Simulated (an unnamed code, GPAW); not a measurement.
# From spin parameters to the magnetic ion

A 3d ion replaces Ti in SrTiO3, and the cell's charge is -1. A calculation (PBE+U, spin-orbit coupling in second variation, the unnamed code) gives:

```
S                    : 3/2
g                    : 1.9802 (isotropic)
moment in its sphere : 2.36 μB
```

**Question.** Which ion is it, and why?

The centre is Cr³⁺ on a Ti site. The spin sits on Cr, with 6 O at 1.98 Å round it. The site and the cell's charge make the ion 3+. High-spin ions of that charge with S = 3/2 are d3 and d7, Cr and Ni; the sign of the g shift picks Cr³⁺ d³. Low-spin ions are left aside. The shift is negative: in a shell less than half full the orbital moment opposes the spin.

Wall times in the study that this comes from, which may hold more runs than are used here, on shared hosts:

| program | run | level | formula | atoms | charge | k-mesh | cutoff | hardware | runs | wall time |
| --- | --- | --- | --- | --- | --- | --- | --- | --- | --- | --- |
| unnamed code | relaxation of atoms | PBE+U, spin-polarised | Sr8Ti7CrO24; Sr4Ti3CrO12 | 20 to 40 | -1 | 2×2×2 | 420 eV | 8 threads of Arm Neoverse V2 | 2 | 4.6 to 40 s each |
| unnamed code | SCF and magnetic anisotropy | PBE+U, spin-polarised | Sr8Ti7CrO24; Sr4Ti3CrO12 | 20 to 40 | -1 | 2×2×2 to 3×3×3 | 350 eV to 1380 eV | 8 threads of Arm Neoverse V2 | 8 | 39 s to 3.1 min each |
| unnamed code | SCF and magnetic anisotropy | PBE, spin-polarised | Sr8Ti7CrO24 | 40 | -1 | 2×2×2 | 420 eV | 8 threads of Arm Neoverse V2 | 1 | 100 s |
| unnamed code | SCF and magnetic anisotropy | LDA, spin-polarised | Sr8Ti7CrO24 | 40 | -1 | 2×2×2 | 420 eV | 8 threads of Arm Neoverse V2 | 1 | 48 s |
| unnamed code | SCF and magnetic anisotropy (altered settings) | PBE+U, spin-polarised | Sr8Ti7CrO24 | 40 | -2 to -1 | 2×2×2 | 420 eV | 8 threads of Arm Neoverse V2 | 3 | 1.7 to 1.8 min each |
| unnamed code | SCF and magnetic anisotropy | r2SCAN, spin-polarised | Sr8Ti7CrO24 | 40 | -1 | 2×2×2 | 500 eV | 8 threads of Arm Neoverse V2 | 1 | 70 s |
| unnamed code | SCF and magnetic anisotropy | PBEsol+U, spin-polarised | Sr8Ti7CrO24 | 40 | -1 | 2×2×2 | 420 eV | 8 threads of Arm Neoverse V2 | 1 | 1.7 min |

[Logs are printed without paths, hosts, clocks, repeated set-up lines and the standing remarks that a program may print on its own settings, such as how far it seeks lower states.]

[Hosts, paths, dates, database ids (printed as entryN), source tags and the programs' standing remarks are cut or masked in the printed files.]
